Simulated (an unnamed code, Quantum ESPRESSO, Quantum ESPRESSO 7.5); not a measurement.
# Mo(100), 5 layers: capacitance across a vacuum gap

How does the Fermi level of Mo(100), 5 layers move as charge is added against a counter-electrode?

Program: Quantum ESPRESSO 7.5. Level of theory: plane-wave DFT, PBE, GBRV ultrasoft pseudopotentials (geometry by the unnamed code with PAW datasets; geometry under PBE). Results are calculated unless marked as measured.

**What experiment says.**

For Mo (clean (100) face, which reconstructs), “Anisotropic work function of elemental crystals” (2019, arxiv:1902.07811) quotes earlier work: work function (clean (100) face, which reconstructs) 4.45 eV.

## (1) Set-up

The cell holds 5 atoms: 5 Mo. Cell: a = 3.150 Å, b = 3.150 Å, c = 21.300 Å, α = 90.0°, β = 90.0°, γ = 90.0°. It derives from Mo. Vacuum lies along c.

## (2) Relaxation with the unnamed code

A relaxation in the unnamed code fixes the structure of this slab for the runs on it.

Input file input.yaml:

```yaml
crystal:
  lattice:
    - [3.15, 0.0, 0.0]
    - [0.0, 3.15, 0.0]
    - [0.0, 0.0, 21.3]
  atoms:
    - { symbol: Mo, position: [0.0, 0.0, 0.3521126761] }
    - { symbol: Mo, position: [0.5, 0.5, 0.426056338] }
    - { symbol: Mo, position: [0.0, 0.0, 0.5] }
    - { symbol: Mo, position: [0.5, 0.5, 0.573943662] }
    - { symbol: Mo, position: [0.0, 0.0, 0.6478873239] }
kpoints:
  mp_grid: { grid: [8, 8, 1] }
hamiltonian:
  xc: pbe
scf:
  occupations: { method: fermi_dirac, width: 0.1 }
  convergence: { dr2_threshold: 1.0e-08 }
efield:
  axis: 3
  dipole_correction: true
  ramp_position: 0.97
  ramp_width: 0.04
relax:
  f_tol: 0.01
  constraints: [{ sites: [0, 1, 2] }]
output:
  write_potential: true
  write_density: true
  volumetric_format: npy
```

Launch:

```bash
$ dft run input.yaml --threads 4 --pin off --max-ram 8192MiB --backend cpu --events-out ev --progress --plain --runs-dir out
```

Numbers of over 12 decimals in the logs are rounded to 6 here.

The log of the run:

```text
Engine: dft, aarch64-unknown-linux-gnu
Pseudopotentials: kind: paw
Pseudopotential: Mo, paw, valence charge 14, recommended cutoff 420 eV (normal), Mo.paw
Functional definition: PBE
  parameter kappa = 0.804
  parameter beta = 0.066725
  exchange = pbe_x(kappa = kappa, mu = beta*pi^2/3)
  correlation = pbe_c(beta = beta)
Crystal: 5 atoms, lattice volume = 211.349 Å³
Basis set: ecut = 420 eV, 4175 PW (Γ), exchange–correlation on 48×48×288 points (8 copies of the dense FFT grid, shifted against one another)
Bands: 42, of which v1, the nominal top of the filled ones, is band 35 counted from 1 (34 counted from 0)
Symmetry: 8 space group operations
k-points: 15 of 64
Non-local potential: Mo, projectors of the file, l = 0: 3, l = 1: 2, l = 2: 2, l = 3: 1
PAW form: soft (Blöchl's): semilocal exchange-correlation on the pseudo side does not see the compensation charge
PAW one-centre angular grid: Mo, 590 points (default); XC on 64 Gauss nodes
Initial density: superposition of atomic densities (neutral atoms: chi_scale 0, normalization atom), corrected by the library's trained network
Initial wavefunctions: pseudopotential atomic-orbital guess
Functional: x = pbe(κ = 0.804, μ = 0.219515), c = pbe(β = 0.066725)
SCF iter   1: F=—  HF=-24775.913889 eV  |F-HF|=—  |Δ(HF+E_count)|=         —  Δρ=8.63e-3  dr2=6.13e-1  ethr=1.77e-3  p=-0.001 e·Å  D=-6.02e-4 V/Å  ΔV_dip=0.01 eV  dr2_dipole=4.71e-4  V_vac-E_F(+/−)=4.03/4.02 eV  ⟨swp⟩=8.6  Hψ=2969  notcnv=0
efield: sawtooth ramp at fractional position 0.9700 (set: `efield.ramp_position`, or a place that a band, a saddle search or an elastic batch's reference lends), width 0.0400; the density the first Hamiltonian is built on has a dipole p = -0.001 e·Å; the dipole correction subtracts the counter field D = -6.02e-4 V/Å, which shifts the + side's vacuum level by +0.01 eV against the − side's; the planar-averaged density in the ramp window peaks in size at 1.6e-5 e/Å³
preconditioner: auto → LDOS  [metal: Δε(μ)=0.031 eV  Ē_g=3.492 eV  σ=0.100 eV  W_gap=0.08  n_scr=42 (ndim 8)  ℏωp=14.0 eV  f_vac=0.534  D(μ)=7.17/eV (n_scr^D=52)  β→1.0]
SCF iter   2: F=—  HF=-24775.883666 eV  |F-HF|=—  |Δ(HF+E_count)|=   3.02e-2  Δρ=4.51e-3  dr2=7.84e-2  ethr=8.75e-4  p=-0.000 e·Å  D=-1.30e-4 V/Å  ΔV_dip=0.00 eV  dr2_dipole=2.42e-5  V_vac-E_F(+/−)=3.96/3.95 eV  ⟨swp⟩=2.1  Hψ=848  notcnv=0
SCF iter   3: F=—  HF=-24775.877611 eV  |F-HF|=—  |Δ(HF+E_count)|=   6.05e-3  Δρ=1.40e-3  dr2=8.30e-3  ethr=1.12e-4  p=-0.000 e·Å  D=-9.04e-5 V/Å  ΔV_dip=0.00 eV  dr2_dipole=1.53e-5  V_vac-E_F(+/−)=3.96/3.96 eV  ⟨swp⟩=2.0  Hψ=904  notcnv=0
SCF iter   4: F=—  HF=-24775.877115 eV  |F-HF|=—  |Δ(HF+E_count)|=   4.96e-4  Δρ=3.24e-4  dr2=6.68e-4  ethr=1.19e-5  p=-0.000 e·Å  D=-4.08e-5 V/Å  ΔV_dip=0.00 eV  dr2_dipole=2.35e-6  V_vac-E_F(+/−)=3.96/3.96 eV  ⟨swp⟩=2.4  Hψ=835  notcnv=0
SCF iter   5: F=—  HF=-24775.877099 eV  |F-HF|=—  |Δ(HF+E_count)|=   1.59e-5  Δρ=7.66e-5  dr2=1.85e-5  ethr=9.54e-7  p=-0.000 e·Å  D=-1.45e-5 V/Å  ΔV_dip=0.00 eV  dr2_dipole=1.02e-7  V_vac-E_F(+/−)=3.96/3.96 eV  ⟨swp⟩=2.1  Hψ=838  notcnv=0
SCF iter   6: F=—  HF=-24775.877104 eV  |F-HF|=—  |Δ(HF+E_count)|=   5.31e-6  Δρ=2.94e-5  dr2=2.64e-6  ethr=2.64e-8  p=-0.000 e·Å  D=-2.97e-6 V/Å  ΔV_dip=0.00 eV  dr2_dipole=1.43e-9  V_vac-E_F(+/−)=3.96/3.96 eV  ⟨swp⟩=3.1  Hψ=1123  notcnv=0
SCF iter   7: F=—  HF=-24775.877334 eV  |F-HF|=—  |Δ(HF+E_count)|=   2.30e-4  Δρ=9.59e-6  dr2=8.85e-7  ethr=3.77e-9  p=0.000 e·Å  D=2.13e-6 V/Å  ΔV_dip=-0.00 eV  dr2_dipole=2.39e-9  V_vac-E_F(+/−)=3.96/3.96 eV  ⟨swp⟩=2.1  Hψ=998  notcnv=0
SCF iter   8: F=—  HF=-24775.877334 eV  |F-HF|=—  |Δ(HF+E_count)|=   1.23e-7  Δρ=3.78e-6  dr2=8.04e-8  ethr=1.26e-9  p=0.000 e·Å  D=4.24e-6 V/Å  ΔV_dip=-0.00 eV  dr2_dipole=5.44e-10  V_vac-E_F(+/−)=3.96/3.96 eV  ⟨swp⟩=2.2  Hψ=850  notcnv=0
SCF iter   9: F=—  HF=-24775.877334 eV  |F-HF|=—  |Δ(HF+E_count)|=   3.45e-8  Δρ=1.41e-6  dr2=1.18e-8  ethr=1.43e-11  p=0.000 e·Å  D=4.71e-6 V/Å  ΔV_dip=-0.00 eV  dr2_dipole=3.48e-12  V_vac-E_F(+/−)=3.96/3.96 eV  ⟨swp⟩=10.9  Hψ=4822  notcnv=0
SCF iter  10: F=-24775.877334 eV  HF=-24775.877334 eV  |F-HF|=8.29e-10  |Δ(HF+E_count)|=   1.40e-9  Δρ=6.30e-7  dr2=1.86e-9  ethr=1.43e-11  p=0.000 e·Å  D=4.86e-6 V/Å  ΔV_dip=-0.00 eV  dr2_dipole=2.13e-11  V_vac-E_F(+/−)=3.96/3.96 eV  ⟨swp⟩=9.5  Hψ=4202  notcnv=0
SCF 1 converged in 10 iterations: F = -24775.877334 eV  dr2 = 1.86e-9
  greatest PAW one-centre occupation: 0.998 electrons in one spin orbital (limit 2), on the Mo atom at site 0 (counted from 0), in its partial waves of l = 0
relax step   1: F+E_penalty+E_count = -24775.87733408 eV  Δ(F+E_penalty+E_count) = +0.000e0 eV  max|allowed force component| = 1.304e0 eV/Å  Δτ_max = 0.0000 Å  (10 SCF iters, accepted)
Initial density: handed on by an earlier stage of this run
Initial wavefunctions: those handed on with the density
iter 1 solved again at ethr=1.04e-3 eV; its pass at ethr=3.10e-3 eV (dr2=7.29e-1 eV) is discarded
SCF iter   1: F=—  HF=-24776.004780 eV  |F-HF|=—  |Δ(HF+E_count)|=         —  Δρ=1.17e-2  dr2=1.01e0  ethr=1.04e-3  p=0.000 e·Å  D=3.73e-6 V/Å  ΔV_dip=-0.00 eV  dr2_dipole=2.64e-1  V_vac-E_F(+/−)=3.98/3.98 eV  ⟨swp⟩=1.5  Hψ=2356  notcnv=0
efield: sawtooth ramp at fractional position 0.9700 (set: `efield.ramp_position`, or a place that a band, a saddle search or an elastic batch's reference lends), width 0.0400; the density the first Hamiltonian is built on has a dipole p = 0.000 e·Å; the dipole correction subtracts the counter field D = 3.73e-6 V/Å, which shifts the + side's vacuum level by -0.00 eV against the − side's; the planar-averaged density in the ramp window peaks in size at 2.8e-6 e/Å³
preconditioner: auto → LDOS  [metal: Δε(μ)=0.025 eV  Ē_g=3.640 eV  σ=0.100 eV  W_gap=0.06  n_scr=42 (ndim 8)  ℏωp=14.0 eV  f_vac=0.541  D(μ)=6.39/eV (n_scr^D=50)  β→1.0]
SCF iter   2: F=—  HF=-24775.982783 eV  |F-HF|=—  |Δ(HF+E_count)|=   2.20e-2  Δρ=6.64e-3  dr2=2.30e-1  ethr=1.04e-3  p=0.003 e·Å  D=2.49e-3 V/Å  ΔV_dip=-0.05 eV  dr2_dipole=1.27e-2  V_vac-E_F(+/−)=3.91/3.97 eV  ⟨swp⟩=2.9  Hψ=1052  notcnv=0
SCF iter   3: F=—  HF=-24775.971556 eV  |F-HF|=—  |Δ(HF+E_count)|=   1.12e-2  Δρ=3.97e-3  dr2=9.53e-2  ethr=3.28e-4  p=0.001 e·Å  D=9.61e-4 V/Å  ΔV_dip=-0.02 eV  dr2_dipole=2.32e-3  V_vac-E_F(+/−)=3.94/3.96 eV  ⟨swp⟩=2.5  Hψ=1039  notcnv=0
SCF iter   4: F=—  HF=-24775.964825 eV  |F-HF|=—  |Δ(HF+E_count)|=   6.73e-3  Δρ=1.25e-3  dr2=1.07e-2  ethr=1.36e-4  p=0.001 e·Å  D=1.02e-3 V/Å  ΔV_dip=-0.02 eV  dr2_dipole=5.91e-4  V_vac-E_F(+/−)=3.94/3.96 eV  ⟨swp⟩=2.1  Hψ=852  notcnv=0
[...]
SCF iter   3: F=—  HF=-24776.010698 eV  |F-HF|=—  |Δ(HF+E_count)|=   4.37e-3  Δρ=1.34e-3  dr2=1.07e-2  ethr=7.99e-5  p=0.004 e·Å  D=3.09e-3 V/Å  ΔV_dip=-0.07 eV  dr2_dipole=6.89e-5  V_vac-E_F(+/−)=3.91/3.97 eV  ⟨swp⟩=2.1  Hψ=875  notcnv=0
SCF iter   4: F=—  HF=-24776.009901 eV  |F-HF|=—  |Δ(HF+E_count)|=   7.96e-4  Δρ=1.90e-4  dr2=1.75e-4  ethr=1.52e-5  p=0.004 e·Å  D=3.14e-3 V/Å  ΔV_dip=-0.07 eV  dr2_dipole=3.54e-5  V_vac-E_F(+/−)=3.90/3.97 eV  ⟨swp⟩=2.4  Hψ=857  notcnv=0
SCF iter   5: F=—  HF=-24776.009864 eV  |F-HF|=—  |Δ(HF+E_count)|=   3.70e-5  Δρ=1.18e-4  dr2=7.14e-5  ethr=2.50e-7  p=0.004 e·Å  D=3.15e-3 V/Å  ΔV_dip=-0.07 eV  dr2_dipole=2.28e-6  V_vac-E_F(+/−)=3.90/3.97 eV  ⟨swp⟩=3.0  Hψ=1012  notcnv=0
SCF iter   6: F=—  HF=-24776.009884 eV  |F-HF|=—  |Δ(HF+E_count)|=   1.95e-5  Δρ=4.75e-5  dr2=1.34e-5  ethr=1.02e-7  p=0.004 e·Å  D=3.18e-3 V/Å  ΔV_dip=-0.07 eV  dr2_dipole=5.38e-8  V_vac-E_F(+/−)=3.90/3.97 eV  ⟨swp⟩=2.1  Hψ=829  notcnv=0
SCF iter   7: F=—  HF=-24776.009884 eV  |F-HF|=—  |Δ(HF+E_count)|=   1.46e-7  Δρ=9.90e-6  dr2=6.41e-7  ethr=1.91e-8  p=0.004 e·Å  D=3.21e-3 V/Å  ΔV_dip=-0.07 eV  dr2_dipole=9.36e-8  V_vac-E_F(+/−)=3.90/3.97 eV  ⟨swp⟩=2.0  Hψ=877  notcnv=0
SCF iter   8: F=—  HF=-24776.010113 eV  |F-HF|=—  |Δ(HF+E_count)|=   2.29e-4  Δρ=2.29e-6  dr2=3.44e-8  ethr=9.16e-10  p=0.004 e·Å  D=3.22e-3 V/Å  ΔV_dip=-0.07 eV  dr2_dipole=3.95e-10  V_vac-E_F(+/−)=3.90/3.97 eV  ⟨swp⟩=2.2  Hψ=1024  notcnv=0
SCF iter   9: F=-24776.010113 eV  HF=-24776.010113 eV  |F-HF|=1.04e-9  |Δ(HF+E_count)|=   2.02e-8  Δρ=7.36e-7  dr2=3.57e-9  ethr=1.43e-11  p=0.004 e·Å  D=3.23e-3 V/Å  ΔV_dip=-0.07 eV  dr2_dipole=6.29e-11  V_vac-E_F(+/−)=3.90/3.97 eV  ⟨swp⟩=10.1  Hψ=4577  notcnv=0
SCF 3 converged in 9 iterations: F = -24776.010113 eV  dr2 = 3.57e-9
relax step   3: F+E_penalty+E_count = -24776.01011307 eV  Δ(F+E_penalty+E_count) = -4.607e-2 eV  max|allowed force component| = 3.308e-2 eV/Å  Δτ_max = 0.0746 Å  (9 SCF iters, accepted)
SCF iter   1: F=—  HF=-24776.009932 eV  |F-HF|=—  |Δ(HF+E_count)|=         —  Δρ=1.91e-4  dr2=1.87e-4  ethr=4.51e-6  p=0.004 e·Å  D=3.23e-3 V/Å  ΔV_dip=-0.07 eV  dr2_dipole=6.63e-7  V_vac-E_F(+/−)=3.90/3.97 eV  ⟨swp⟩=1.9  Hψ=965  notcnv=0
efield: sawtooth ramp at fractional position 0.9700 (set: `efield.ramp_position`, or a place that a band, a saddle search or an elastic batch's reference lends), width 0.0400; the density the first Hamiltonian is built on has a dipole p = 0.004 e·Å; the dipole correction subtracts the counter field D = 3.23e-3 V/Å, which shifts the + side's vacuum level by -0.07 eV against the − side's; the planar-averaged density in the ramp window peaks in size at 1.9e-6 e/Å³
preconditioner: auto → LDOS  [metal: Δε(μ)=0.031 eV  Ē_g=3.578 eV  σ=0.100 eV  W_gap=0.08  n_scr=42 (ndim 8)  ℏωp=14.0 eV  f_vac=0.538  D(μ)=6.53/eV (n_scr^D=52)  β→1.0]
SCF iter   2: F=—  HF=-24776.009928 eV  |F-HF|=—  |Δ(HF+E_count)|=   3.56e-6  Δρ=1.35e-4  dr2=1.09e-4  ethr=2.67e-7  p=0.004 e·Å  D=3.27e-3 V/Å  ΔV_dip=-0.07 eV  dr2_dipole=3.68e-7  V_vac-E_F(+/−)=3.90/3.97 eV  ⟨swp⟩=2.1  Hψ=945  notcnv=0
SCF iter   3: F=—  HF=-24776.009919 eV  |F-HF|=—  |Δ(HF+E_count)|=   9.27e-6  Δρ=4.19e-5  dr2=1.03e-5  ethr=1.55e-7  p=0.004 e·Å  D=3.24e-3 V/Å  ΔV_dip=-0.07 eV  dr2_dipole=3.72e-7  V_vac-E_F(+/−)=3.90/3.97 eV  ⟨swp⟩=2.0  Hψ=834  notcnv=0
SCF iter   4: F=—  HF=-24776.009939 eV  |F-HF|=—  |Δ(HF+E_count)|=   2.06e-5  Δρ=8.43e-6  dr2=2.51e-7  ethr=1.48e-8  p=0.004 e·Å  D=3.24e-3 V/Å  ΔV_dip=-0.07 eV  dr2_dipole=7.21e-9  V_vac-E_F(+/−)=3.90/3.97 eV  ⟨swp⟩=2.1  Hψ=879  notcnv=0
SCF iter   5: F=—  HF=-24776.010163 eV  |F-HF|=—  |Δ(HF+E_count)|=   2.23e-4  Δρ=3.66e-6  dr2=7.06e-8  ethr=3.58e-10  p=0.004 e·Å  D=3.23e-3 V/Å  ΔV_dip=-0.07 eV  dr2_dipole=1.82e-9  V_vac-E_F(+/−)=3.90/3.97 eV  ⟨swp⟩=3.0  Hψ=1033  notcnv=0
SCF iter   6: F=—  HF=-24776.010163 eV  |F-HF|=—  |Δ(HF+E_count)|=   9.98e-9  Δρ=1.55e-6  dr2=1.20e-8  ethr=1.01e-10  p=0.004 e·Å  D=3.23e-3 V/Å  ΔV_dip=-0.07 eV  dr2_dipole=3.66e-11  V_vac-E_F(+/−)=3.90/3.97 eV  ⟨swp⟩=2.0  Hψ=815  notcnv=0
SCF iter   7: F=-24776.010163 eV  HF=-24776.010163 eV  |F-HF|=1.09e-11  |Δ(HF+E_count)|=   1.09e-9  Δρ=3.70e-7  dr2=4.71e-10  ethr=1.43e-11  p=0.004 e·Å  D=3.22e-3 V/Å  ΔV_dip=-0.07 eV  dr2_dipole=5.34e-11  V_vac-E_F(+/−)=3.90/3.97 eV  ⟨swp⟩=9.7  Hψ=4316  notcnv=0
SCF 4 converged in 7 iterations: F = -24776.010163 eV  dr2 = 4.71e-10
relax step   4: F+E_penalty+E_count = -24776.01016272 eV  Δ(F+E_penalty+E_count) = -4.964e-5 eV  max|allowed force component| = 2.504e-3 eV/Å  Δτ_max = 0.0032 Å  (7 SCF iters, accepted)
NSCF: frozen V_eff on 15 k-points
the band table was solved once a step of the walk had ended and its energy, with any forces and stress, was formed, with the checks that follow a solve (2875 applications of the Hamiltonian). They found nothing against the state; the energy, forces and stress were not computed again (output.eigenvalues in the input reference)
WARN: The output density's exchange-correlation potential varies sharply where the density is thin. Do not read a vacuum level from v_tot or v_xc, or from such a field of the output density. On a cell that repeats whose density bears no net charge and no dipole along the vacuum's axis use v_es (v_loc + v_h of the components); under efield.dipole_correction with no amplitude use v_es + v_field, which holds any externa [...]
SCF converged after 7 iterations
Free energy (F): -24776.010163 eV
Harris-Foulkes:  -24776.010163 eV  (|F-HF|=1.09e-11)
Internal energy: -24775.803681 eV  (E = F + TS)
E sigma→0 (E₀):  -24775.906922 eV
Entropy (-TS):   -0.206482 eV (-41.296 meV/atom)
Fermi energy:    5.385790 eV
Dipole field:    D = 0.003215 V/Å  (p = 0.003755 e·Å, saw-weighted, corrected)
Work function:   Φ+ = 3.9014 eV   Φ− = 3.9699 eV
Levels:          The Fermi level and band energies are counted from a zero that moves with the ramp; work functions are not
--- Per-component energies (eV) ---
  E_band       = -1354.911607
  E_kinetic    = 2197.622895
  E_local      = -68330.219551  (includes V_loc(G=0)·N_el)
  E_nonlocal   = 718.234785
  E_hartree    = 32958.921289
  E_xc         = -911.778873
  E_vxc        = -1137.301971  (∫ρ·V_xc dr)
  E_paw        = -16007.231990  (= ΣΔE_a)
  E_vpaw       = -721.046847  (= ΣTr[D̂ρ^β])
  E_aug_tail   = 0.000214  (compensation charges beyond the density's cutoff)
  E_efield     = 0.000006  (sawtooth field / dipole correction)
  E_vefield    = -0.045045  (∫n·V_field dr)
  E_ewald      = 24598.647543
  E_smearing   = -0.206482  (= −TS)
  E_closure    = -0.000000  (closes the sum)
  Σ components = -24776.010163   (vs F -24776.010163, Δ=0.00e0)
--- Forces (eV/Å), atoms counted from 1 ---
  atom   1  Mo     0.00000000     0.00000000     1.14209267
  atom   2  Mo    -0.00000000     0.00000000    -0.88694566
  atom   3  Mo     0.00000000     0.00000000    -0.25803180
  atom   4  Mo     0.00000000     0.00000000     0.00250400
  atom   5  Mo     0.00000000     0.00000000     0.00037927
  max |Σ_I F_I| component: 1.52e-6 eV/Å
--- Band table (eV; the first three rows and the last of 15) ---
  k-point 0: bands = [... 31 lower, 4.6007, 4.6007, 5.1363, 5.2118, 5.3110, 5.3230, 5.3230, 5.3475, ... 3 higher]
  k-point 1: bands = [... 31 lower, 4.5783, 4.7214, 4.7798, 4.8201, 5.4104, 5.5783, 5.8991, 6.0155, ... 3 higher]
  k-point 2: bands = [... 31 lower, 4.0988, 4.4146, 4.4635, 4.7009, 5.8284, 6.0330, 6.1048, 6.1623, ... 3 higher]
  k-point 14: bands = [... 31 lower, 4.7542, 4.7542, 6.8145, 6.9209, 7.2060, 7.2060, 7.3868, 7.5141, ... 3 higher]
--- Relaxed structure (4 steps of the walk, 4 accepted, 0 SCFs on fresh bases) ---
  F+E_penalty+E_count = -24776.01016272 eV   max|allowed force component| = 2.504e-3 eV/Å
  atoms:
    - { symbol: Mo, position: [0.0, 0.0, 0.3521126761] }
    - { symbol: Mo, position: [0.5, 0.5, 0.426056] }
    - { symbol: Mo, position: [0.0, 0.0, 0.5] }
    - { symbol: Mo, position: [0.5, 0.5, 0.576731] }
    - { symbol: Mo, position: [0, 0.0, 0.642099] }
```

Run time: 14 s. Hardware: 4 threads of Arm Neoverse V1, shared host; peak memory 0.6 GiB.

The steps of the relaxation:

```tsv
step	energy less that of the first step (eV)	largest force component (eV/Å)
1	0.0000	1.3043
2	-0.0867	1.0432
3	-0.1328	0.0331
4	-0.1328	0.0025
```

Forces are held to the 8 operations that the run works with; a distortion that breaks them can't arise in this run.

The atoms that moved most (Å):

```tsv
atom	dx	dy	dz	length
Mo5	0.000	0.000	-0.123	0.123
Mo4	0.000	0.000	0.059	0.059
```

The relaxation lowers the energy by 27 meV an atom. Held were the atoms numbered 1, 2 and 3; the forces quoted are those on the free ones.

This step gave:

- free energy: -24776.0102 eV
- energy at zero smearing: -24775.9069 eV
- smearing term TS: 0.2065 eV
- Fermi energy: 5.386 eV
- symmetry operations: 8
- work function of the upper face: 3.901 eV
- work function of the lower face: 3.970 eV
- dipole along the normal: 0.003755 e·Å

(Part 1 of 6 ends here.)

[Logs are printed without paths, hosts, clocks, repeated set-up lines and the standing remarks that a program may print on its own settings, such as how far it seeks lower states.]

[Hosts, paths, dates, database ids (printed as entryN), source tags and the programs' standing remarks are cut or masked in the printed files.]

[Maps of the electrostatic potential energy from the unnamed code leave out the sawtooth potential of an applied field or a dipole correction, so their vacuum need not be flat; planar profiles and work functions include it.]
